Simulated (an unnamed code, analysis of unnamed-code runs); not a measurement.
Computed results, one entry a study. Some values are withheld and marked by numbers in brackets.

A hop of F in Cs2HgF4 (I4/mmm), charge +1. The cell holds 27 atoms: 8 Cs, 4 Hg and 15 F. Its edges and angles: a = 9.307 Å, b = 9.307 Å, c = 7.859 Å, α = 107.2°, β = 107.2°, γ = 90.0°. It derives from Cs2HgF4 (space group I4/mmm). Nearest the centre at fractional (0.414, 0.539, 0.155): F14 at 1.37 Å, Hg24 at 1.57 Å, F20 at 2.74 Å, F26 at 2.79 Å, Cs9 at 2.86 Å, Cs2 at 2.93 Å, F5 at 3.29 Å, F11 at 3.30 Å. The cell carries charge +1. The calculation used plane-wave PAW DFT, PBEsol; relaxation of all atoms of a defect supercell at fixed charge in a uniform background (and 2 further levels or steps) in the unnamed code, with cutoff 420 eV, 1×1×1 k-mesh, hop length ideal 3.21427 Å in one of its runs. The barrier forward is 0.20 eV, the barrier backward is [1] and the end less start is -0.01 eV. The hop length is 2.78 Å. The band iterations, as the log counts them are 9. The saddle search from image 4 is 0.20 eV. It took 4 runs, 3.2 min in all on 4 threads of AMD EPYC 9R45, shared host (the runs of this entry). The cell carries charge +1 in a uniform background. One k-point samples the zone, so gaps and level spacings can miss the band edges. Keep in mind: one k-point off the zone centre stands for the whole zone; periodic copies of the defect are only 7.9 Å apart; spin–orbit coupling, which can matter with heavy atoms, is left out.

**Question.** What are the withheld values?

[1] barrier backward (V_F hop (3.2 A)): 0.21 eV. The top of the band lies 0.20 eV above the start and 0.21 eV above the end.

[Hosts, paths, dates, database ids (printed as entryN), source tags and the programs' standing remarks are cut or masked in the printed files.]
